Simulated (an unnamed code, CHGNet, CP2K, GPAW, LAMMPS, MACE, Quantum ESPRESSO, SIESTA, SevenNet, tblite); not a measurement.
# CP2K on glassy 67SiO2-13Li2O-10Na2O-10SrO (mol %) (113 atoms): settings against a plane-wave reference

Aim: run glassy 67SiO2-13Li2O-10Na2O-10SrO (mol %) (113 atoms) in CP2K and see how near its forces come to a plane-wave reference.

Program: CP2K 2026.2. Level of theory: the method is named at each step. Results are calculated unless marked as measured.

## 1. Set-up

The cell holds 113 atoms: 26 Si, 10 Li, 8 Na, 4 Sr and 65 O. Its edges and angles: a = 11.372 Å, b = 11.372 Å, c = 11.372 Å, α = 90.0°, β = 90.0°, γ = 90.0°. 113 atoms (26 Si, 10 Li, 8 Na, 4 Sr, 65 O) placed at random at 2.59 g/cm³, melted at 4000 K for 10 ps at fixed volume with the Morse and Coulomb pair potential with partial charges (Pedone, Malavasi, Menziani, Cormack and Segre, J. Phys. Chem. B 110, 11780 (2006)). Quenched from 4000 K to 300 K at 25 K/ps and fixed volume, held 10 ps at zero pressure.

The yardstick, on the same geometry:

```
method                                           : Kohn-Sham DFT, PBE, SSSP efficiency 1.3.0 pseudopotentials, plane waves (Quantum ESPRESSO 7.5); sssp-pbe-1.3.0-efficiency, cutoffs 60/480 Ry, Γ point
r.m.s. force component                           : 1.332 eV/Å
longest force                                    : 6.059 eV/Å
pressure                                         : 4.056 GPa
gap (highest filled to lowest empty level) : 2.883 eV
time                                             : 4.8 min on 4 MPI ranks of Arm Neoverse V2, shared host
CPU time                                         : 19 min
```

## 2. PBE, DZVP-MOLOPT-SR, 800/50 Ry, diagonalisation

Method: Kohn-Sham DFT, PBE, GTH-PBE pseudopotentials, Gaussian and plane waves, DZVP-MOLOPT-SR-GTH, diagonalisation.

The input, input.inp:

```
&GLOBAL
  PROJECT cell
  RUN_TYPE ENERGY_FORCE
  PRINT_LEVEL LOW
&END GLOBAL
&FORCE_EVAL
  METHOD QS
  STRESS_TENSOR ANALYTICAL
  &DFT
    BASIS_SET_FILE_NAME BASIS_MOLOPT
    POTENTIAL_FILE_NAME GTH_POTENTIALS
    &MGRID
      CUTOFF 800
      REL_CUTOFF 50
      NGRIDS 5
    &END MGRID
    &QS
      EPS_DEFAULT 1.0E-12
    &END QS
    &SCF
      SCF_GUESS ATOMIC
      EPS_SCF 1.0E-06
      MAX_SCF 200
      ADDED_MOS 14
      &DIAGONALIZATION
        ALGORITHM STANDARD
      &END DIAGONALIZATION
      &SMEAR ON
        METHOD FERMI_DIRAC
        ELECTRONIC_TEMPERATURE [K] 580
      &END SMEAR
      &MIXING
        METHOD BROYDEN_MIXING
        ALPHA 0.3
        NBROYDEN 8
      &END MIXING
      &PRINT
        &RESTART OFF
        &END RESTART
      &END PRINT
    &END SCF
    &XC
      &XC_FUNCTIONAL PBE
      &END XC_FUNCTIONAL
    &END XC
    &PRINT
      &MULLIKEN ON
      &END MULLIKEN
      &LOWDIN ON
      &END LOWDIN
      &HIRSHFELD ON
      &END HIRSHFELD
      &MO ON
        EIGENVALUES T
        OCCUPATION_NUMBERS T
        MO_INDEX_RANGE 307 330
        &EACH
          QS_SCF 0
        &END EACH
        ADD_LAST NUMERIC
      &END MO
    &END PRINT
  &END DFT
  &SUBSYS
    &CELL
      A 11.37190 0.00000 0.00000
      B 0.00000 11.37190 0.00000
      C 0.00000 0.00000 11.37190
    &END CELL
    &TOPOLOGY
      COORD_FILE_NAME structure.xyz
      COORD_FILE_FORMAT XYZ
    &END TOPOLOGY
    &KIND Si
      BASIS_SET DZVP-MOLOPT-SR-GTH-q4
      POTENTIAL GTH-PBE-q4
    &END KIND
    &KIND Li
      BASIS_SET DZVP-MOLOPT-SR-GTH-q3
      POTENTIAL GTH-PBE-q3
    &END KIND
    &KIND Na
      BASIS_SET DZVP-MOLOPT-SR-GTH-q9
      POTENTIAL GTH-PBE-q9
    &END KIND
    &KIND Sr
      BASIS_SET DZVP-MOLOPT-SR-GTH-q10
      POTENTIAL GTH-PBE-q10
    &END KIND
    &KIND O
      BASIS_SET DZVP-MOLOPT-SR-GTH-q6
      POTENTIAL GTH-PBE-q6
    &END KIND
  &END SUBSYS
  &PRINT
    &FORCES ON
    &END FORCES
    &STRESS_TENSOR ON
    &END STRESS_TENSOR
  &END PRINT
&END FORCE_EVAL
```

The input, structure.xyz:

```xyz
113

Si 5.08096 1.04383 9.74344
Si 9.58594 3.26578 0.03116
Si 11.14947 7.25084 4.94143
Si 6.97370 1.76321 0.82424
Si 0.08802 2.75268 2.32282
Si 1.89990 7.82421 7.39481
Si 5.94955 5.68356 4.62996
Si 3.14137 9.99863 2.48180
Si 9.11685 8.85553 8.09622
Si 6.15652 6.03825 0.30556
Si 6.38225 8.31627 9.58697
Si 4.92176 2.96113 5.62625
Si 5.03093 7.70685 6.70544
Si 2.44109 0.35594 11.21224
Si 11.34722 1.26353 6.44593
Si 8.76501 10.72109 2.20933
Si 7.49022 3.37950 7.54912
Si 9.54762 1.51246 8.86360
Si 1.64199 5.26553 3.47480
Si 2.07060 3.77149 6.29219
Si 9.12857 6.27422 1.06077
Si 5.29419 4.22023 9.56536
Si 9.46551 5.85858 7.05820
Si 0.71882 5.31784 8.68836
Si 4.04817 6.95483 2.43814
Si 9.22056 1.79881 4.19225
Li 0.31671 11.04610 3.89954
Li 6.81757 3.44284 3.27226
Li 9.32268 9.34042 10.89178
Li 10.57416 11.32061 11.17642
Li 10.28065 10.05390 5.62272
Li 0.08654 6.14299 11.19655
Li 9.28174 4.93029 3.82858
Li 7.30360 10.99185 9.19543
Li 0.46920 10.41166 8.14387
Li 5.49706 0.94808 3.31684
Na 3.74522 9.66441 9.42287
Na 5.94591 10.24585 1.06930
Na 3.13239 6.88910 10.46215
Na 8.46149 7.61633 3.89715
Na 3.51710 2.19955 2.63658
Na 1.01164 2.26619 9.85330
Na 0.76089 8.70246 10.36890
Na 6.04064 9.16348 3.98801
Sr 0.14943 8.38416 1.96143
Sr 3.00912 10.75190 5.64365
Sr 2.95112 4.37591 0.29271
Sr 6.61560 0.08825 6.23191
O 4.62427 1.47482 5.09916
O 9.93188 2.93998 3.26885
O 4.08729 5.17592 9.27879
O 1.89661 10.01421 3.43329
O 4.77233 2.67854 9.54716
O 0.82435 6.62436 3.82448
O 1.21224 2.36774 6.25693
O 3.71065 0.39790 10.19286
[... 53 atom lines left out ...]
O 3.44728 7.34773 6.71124
O 8.89226 7.36149 7.37627
O 4.87093 6.48676 1.07089
O 10.90429 1.28753 7.94600
```

Run with:

```
$ OMP_NUM_THREADS=1 mpirun -np 4 cp2k.psmp -i input.inp > output.txt
```

Numbers of over 12 decimals in the logs are rounded to 6 here.

Log:

```text
CP2K| version string:                                       CP2K version 2026.2
 CP2K| Input file name                                                 input.inp
 GLOBAL| Basis set file name                                        BASIS_MOLOPT
 GLOBAL| Potential file name                                      GTH_POTENTIALS
 GLOBAL| Run type                                                   ENERGY_FORCE
 GLOBAL| Total number of message passing processes                             4
 GLOBAL| Number of threads for this process                                    1
 TOTAL NUMBERS AND MAXIMUM NUMBERS
  Total number of            - Atomic kinds:                                   5
                             - Atoms:                                        113
                             - Shell sets:                                   113
                             - Shells:                                       559
                             - Primitive Cartesian functions:                559
                             - Cartesian basis functions:                   1466
                             - Spherical basis functions:                   1371
  Maximum angular momentum of- Orbital basis functions:                        2
                             - Local part of the GTH pseudopotential:          6
                             - Non-local part of the GTH pseudopotential:      3
 SCF PARAMETERS         Density guess:                                    ATOMIC
                        max_scf:                                             200
                        eps_scf:                                        1.00E-06
                        added MOs                                        14    0
                        Mixing method:                            BROYDEN_MIXING
                                                charge density mixing in g-space
                        Smear method:                                FERMI_DIRAC
                        Electronic temperature [K]:                        580.0
                        Electronic temperature [a.u.]:                  1.84E-03
                        Accuracy threshold:                             1.00E-10
 Extrapolation method: initial_guess
 Number of electrons:                                                        636
 Number of occupied orbitals:                                                318
 Number of molecular orbitals:                                               332
 Number of orbital functions:                                               1371
 Number of independent orbital functions:                                   1371
 SCF WAVEFUNCTION OPTIMIZATION
  Step     Update method      Convergence         Total energy    Change
     1 NoMix/Diag. 0.30E+00    1.93823410     -1732.6088518117 -1.73E+03
     2 Broy./Diag. 0.30E+00    0.39910580     -1622.7136258130  1.10E+02
     3 Broy./Diag. 0.30E+00    0.10097623     -1711.7849160135 -8.91E+01
     4 Broy./Diag. 0.30E+00    0.06093036     -1731.3803109777 -1.96E+01
[...]
17 Broy./Diag. 0.30E+00    0.00000107     -1730.1834222960 -9.15E-05
    18 Broy./Diag. 0.30E+00    0.00000036     -1730.1834262362 -3.94E-06
  *** SCF run converged in    18 steps ***
  Electronic density on regular grids:       -635.9999999866        0.0000000134
  Core density on regular grids:              635.9999999996       -0.0000000004
  Total charge density on r-space grids:        0.0000000130
  Total charge density g-space grids:           0.0000000130
  Overlap energy of the core charge distribution:               1.84206e-06
  Self energy of the core charge distribution:              -4280.002835
  Core Hamiltonian energy:                                   1174.002853
  Hartree energy:                                            1736.268149
  Exchange-correlation energy:                               -360.451595
  Electronic entropic energy:                                  -1.3e-13
  Fermi energy:                                                 0.186677
  Total energy:                                             -1730.183426
  Total energy (extrapolated to T->0):                      -1730.183426
 MO| EIGENVALUES AND OCCUPATION NUMBERS
 MO|
 MO|  Index      Eigenvalue [a.u.]        Eigenvalue [eV]             Occupation
 MO|    307               0.091166               2.480755               2.000000
 MO|    308               0.092039               2.504514               2.000000
 MO|    309               0.097391               2.650131               2.000000
[...]
MO|    329               0.317673               8.644316               0.000000
 MO|    330               0.321572               8.750427               0.000000
 MO| Sum:                                                             636.000000
 MO| E(Fermi):            0.186677 a.u.          5.079740 eV
 !-----------------------------------------------------------------------------!
                     Mulliken Population Analysis
 #  Atom  Element  Kind  Atomic population                           Net charge
       1     Si       1          3.255311                              0.744689
       2     Si       1          3.153922                              0.846078
       3     Si       1          3.195934                              0.804066
[...]
# Total charge                            636.000000                  0.000000
 !-----------------------------------------------------------------------------!
 !-----------------------------------------------------------------------------!
                           Hirshfeld Charges
  #Atom  Element  Kind  Ref Charge     Population                    Net charge
      1       Si     1       4.000          2.971                         1.029
      2       Si     1       4.000          3.099                         0.901
      3       Si     1       4.000          2.919                         1.081
[...]
112       O      5       6.000          6.155                        -0.155
    113       O      5       6.000          6.194                        -0.194
  Total Charge                                                           -0.000
 !-----------------------------------------------------------------------------!
 LOWDIN POPULATION ANALYSIS
 #  Atom  Element  Kind  Atomic population                           Net charge
[...]
112     O        5          6.508997                             -0.508997
     113     O        5          6.497163                             -0.497163
 # Total charge                            636.000000                  0.000000
 ENERGY| Total FORCE_EVAL ( QS ) energy [hartree]          -1730.183429
 FORCES| Atomic forces [hartree/bohr]
 FORCES|   Atom     x               y               z               |f|
 FORCES|      1  1.41890063E-02  7.18308750E-02 -1.70014126E-02   7.51668180E-02
 FORCES|      2  1.03218610E-02  1.75351278E-03  1.86225421E-02   2.13638643E-02
 FORCES|      3  3.83271770E-02 -2.79325936E-02  6.89238933E-02   8.36642418E-02
[...]
FORCES|    112 -5.98219291E-02  1.91931408E-02  2.72424576E-02   6.84776705E-02
 FORCES|    113 -1.20557485E-02  9.38019022E-03  6.63357863E-02   6.80717679E-02
 FORCES| Sum     7.99266140E-03 -8.85115572E-03 -1.00029879E-02
 FORCES| Total atomic force                                       1.55655183E-02
 STRESS| Analytical stress tensor [bar]
 STRESS|                        x                   y                   z
 STRESS|      x        3.52285911205E+04  -1.30067383918E+04  -1.16296778930E+03
 STRESS|      y       -1.30067383918E+04   2.42059145642E+04   2.47006165784E+03
 STRESS|      z       -1.16296778930E+03   2.47006165784E+03   5.70175546895E+04
 STRESS| 1/3 Trace                                             3.88173534580E+04
```

Hardware: 4 MPI ranks of Arm Neoverse V2, shared host.

Banners, paths, timers and routine set-up lines are dropped from the logs unmarked, and long logs keep their key lines alone; longer cuts are marked.

Compared with the plane-wave run:

| Item | Value |
| --- | --- |
| r.m.s. force component | 1.307 eV/Å |
| r.m.s. difference of force components | 149.7 meV/Å |
| longest difference of force vectors | 860 meV/Å |
| force difference over r.m.s. force | 11.23 % |
| slope of forces against the reference's | 0.9748 |
| correlation of force components | 0.9938 |
| gap (highest filled to lowest empty level) | 2.81 eV |
| gap difference | -0.073 eV |
| pressure | 3.882 GPa |
| pressure difference | -0.1743 GPa |

Length of the force difference by element (eV/Å):

```csv
element,atoms,mean,most
Li,10,0.094,0.17
Na,8,0.65,0.86
O,65,0.15,0.35
Si,26,0.26,0.48
Sr,4,0.080,0.14
```

Levels nearest the highest filled one (eV from it): -1.19, -1.17, -1.02, -0.92, -0.84, -0.69, -0.64, -0.53, -0.47, -0.38, -0.21, 0.00, 2.81, 3.78, 3.91, 4.02, 4.35, 4.46, 4.57, 4.71, 4.78, 4.85, 4.97, 5.08.

The surroundings of Sr45, one of the 4 Sr atoms, nearest first, numbered as they follow in the input and with coordinates relative to it.

```csv
atom,x,y,z,distance (Å),Mulliken charge (e),Fx,Fy,Fz (eV/Å)
Sr45,0.00,0.00,0.00,0.00,1.17,-0.17,-0.59,0.21
O95,1.52,-1.32,-1.42,2.46,-1.02,-1.03,-0.03,0.26
O68,-1.59,1.91,-0.74,2.59,-0.78,1.10,-0.59,-1.41
O64,-1.01,0.14,2.41,2.62,-0.70,-0.73,2.06,-0.57
O54,0.67,-1.76,1.86,2.65,-0.53,-0.04,0.00,-0.13
O84,-1.69,-1.99,0.46,2.65,-0.69,0.57,-0.38,3.43
O94,-1.79,-0.89,-1.79,2.68,-0.74,0.30,0.04,-0.69
O52,1.75,1.63,1.47,2.81,-0.73,-1.41,0.24,1.78
Na43,0.61,0.32,-2.96,3.04,0.65,-0.56,-0.25,-1.04
```

Forces lie 11 % from the reference's.

The difference per atom is largest on Na (0.65 eV/Å on average, against 0.26 on Si). The forces add up to 0.80 eV/Å instead of zero, usually a sign of too coarse a grid.

## 3. PBE, SZV-MOLOPT-SR, 800/50 Ry, diagonalisation

Method: Kohn-Sham DFT, PBE, GTH-PBE pseudopotentials, Gaussian and plane waves, SZV-MOLOPT-SR-GTH, diagonalisation.

Edit input.inp of step 2 so:

```diff
@@ -50,4 +50,2 @@
       &END LOWDIN
-      &HIRSHFELD ON
-      &END HIRSHFELD
       &MO ON
@@ -74,3 +72,3 @@
     &KIND Si
-      BASIS_SET DZVP-MOLOPT-SR-GTH-q4
+      BASIS_SET SZV-MOLOPT-SR-GTH-q4
       POTENTIAL GTH-PBE-q4
@@ -78,3 +76,3 @@
     &KIND Li
-      BASIS_SET DZVP-MOLOPT-SR-GTH-q3
+      BASIS_SET SZV-MOLOPT-SR-GTH-q3
       POTENTIAL GTH-PBE-q3
@@ -82,3 +80,3 @@
     &KIND Na
-      BASIS_SET DZVP-MOLOPT-SR-GTH-q9
+      BASIS_SET SZV-MOLOPT-SR-GTH-q9
       POTENTIAL GTH-PBE-q9
@@ -86,3 +84,3 @@
     &KIND Sr
-      BASIS_SET DZVP-MOLOPT-SR-GTH-q10
+      BASIS_SET SZV-MOLOPT-SR-GTH-q10
       POTENTIAL GTH-PBE-q10
@@ -90,3 +88,3 @@
     &KIND O
-      BASIS_SET DZVP-MOLOPT-SR-GTH-q6
+      BASIS_SET SZV-MOLOPT-SR-GTH-q6
       POTENTIAL GTH-PBE-q6
```

structure.xyz is that of step 2.

Run with:

```
$ OMP_NUM_THREADS=2 cp2k.psmp -i input.inp > output.txt
```

Log:

```text
CP2K| version string:                                       CP2K version 2026.2
 CP2K| Input file name                                                 input.inp
 GLOBAL| Basis set file name                                        BASIS_MOLOPT
 GLOBAL| Potential file name                                      GTH_POTENTIALS
[... lines left out ...]
 Number of electrons:                                                        636
[... lines left out ...]
  Step     Update method    Convergence         Total energy    Change
[... lines left out ...]
  *** SCF run converged in    21 steps ***
[... lines left out ...]
  Fermi energy:                                                 0.257876
  Total energy:                                             -1721.821883
  Total energy (extrapolated to T->0):                      -1721.821883
[... lines left out ...]
 MO| E(Fermi):            0.257876 a.u.          7.017155 eV
[... lines left out ...]
 ENERGY| Total FORCE_EVAL ( QS ) energy [hartree]          -1721.821908
[... lines left out ...]
 FORCES|      1  6.32345723E-03  7.51126522E-02 -2.59729700E-02   7.97276101E-02
 FORCES|      2  1.31004993E-02  7.61892267E-03  1.21863409E-02   1.94467984E-02
 FORCES|      3  4.65125261E-02 -5.09509862E-02  8.80865340E-02   1.11886798E-01
[...]
FORCES|    112 -8.54706776E-02  2.10115930E-02  2.31147220E-02   9.10000777E-02
 FORCES|    113  3.20780621E-03  7.02690440E-03  9.56755590E-02   9.59868741E-02
 FORCES| Sum     8.26077049E-03 -8.74656782E-03 -8.68919392E-03
 FORCES| Total atomic force                                       1.48406492E-02
 STRESS| Analytical stress tensor [bar]
 STRESS|                        x                   y                   z
 STRESS|      x        2.38596698699E+05  -1.15442219221E+04  -8.42589175769E+03
 STRESS|      y       -1.15442219221E+04   2.25138849072E+05   3.48190321018E+03
 STRESS|      z       -8.42589175769E+03   3.48190321018E+03   2.46317340424E+05
 STRESS| 1/3 Trace                                             2.36684296065E+05
```

Compared with the plane-wave run:

| Property | Result |
| --- | --- |
| r.m.s. force component | 2.193 eV/Å |
| r.m.s. difference of force components | 1109 meV/Å |
| longest difference of force vectors | 4296 meV/Å |
| force difference over r.m.s. force | 83.21 % |
| slope of forces against the reference's | 1.509 |
| correlation of force components | 0.9166 |
| gap (highest filled to lowest empty level) | 1.203 eV |
| gap difference | -1.68 eV |
| pressure | 23.67 GPa |
| pressure difference | 19.61 GPa |

This is a coarse setting, run to see what it loses.

Against the first run (11 %), the force difference from the reference is 83 %, with 444 basis functions against 1371: the smaller basis costs accuracy.

The forces add up to 0.76 eV/Å instead of zero, usually a sign of too coarse a grid.

[end of part 1 of 2]

[Also dropped from logs without a mark: logging warnings of Python, and SIESTA's first energy breakdown and zero terms.]

[Logs are printed without paths, hosts, clocks, repeated set-up lines and the standing remarks that a program may print on its own settings, such as how far it seeks lower states.]

[Hosts, paths, dates, database ids (printed as entryN), source tags and the programs' standing remarks are cut or masked in the printed files.]
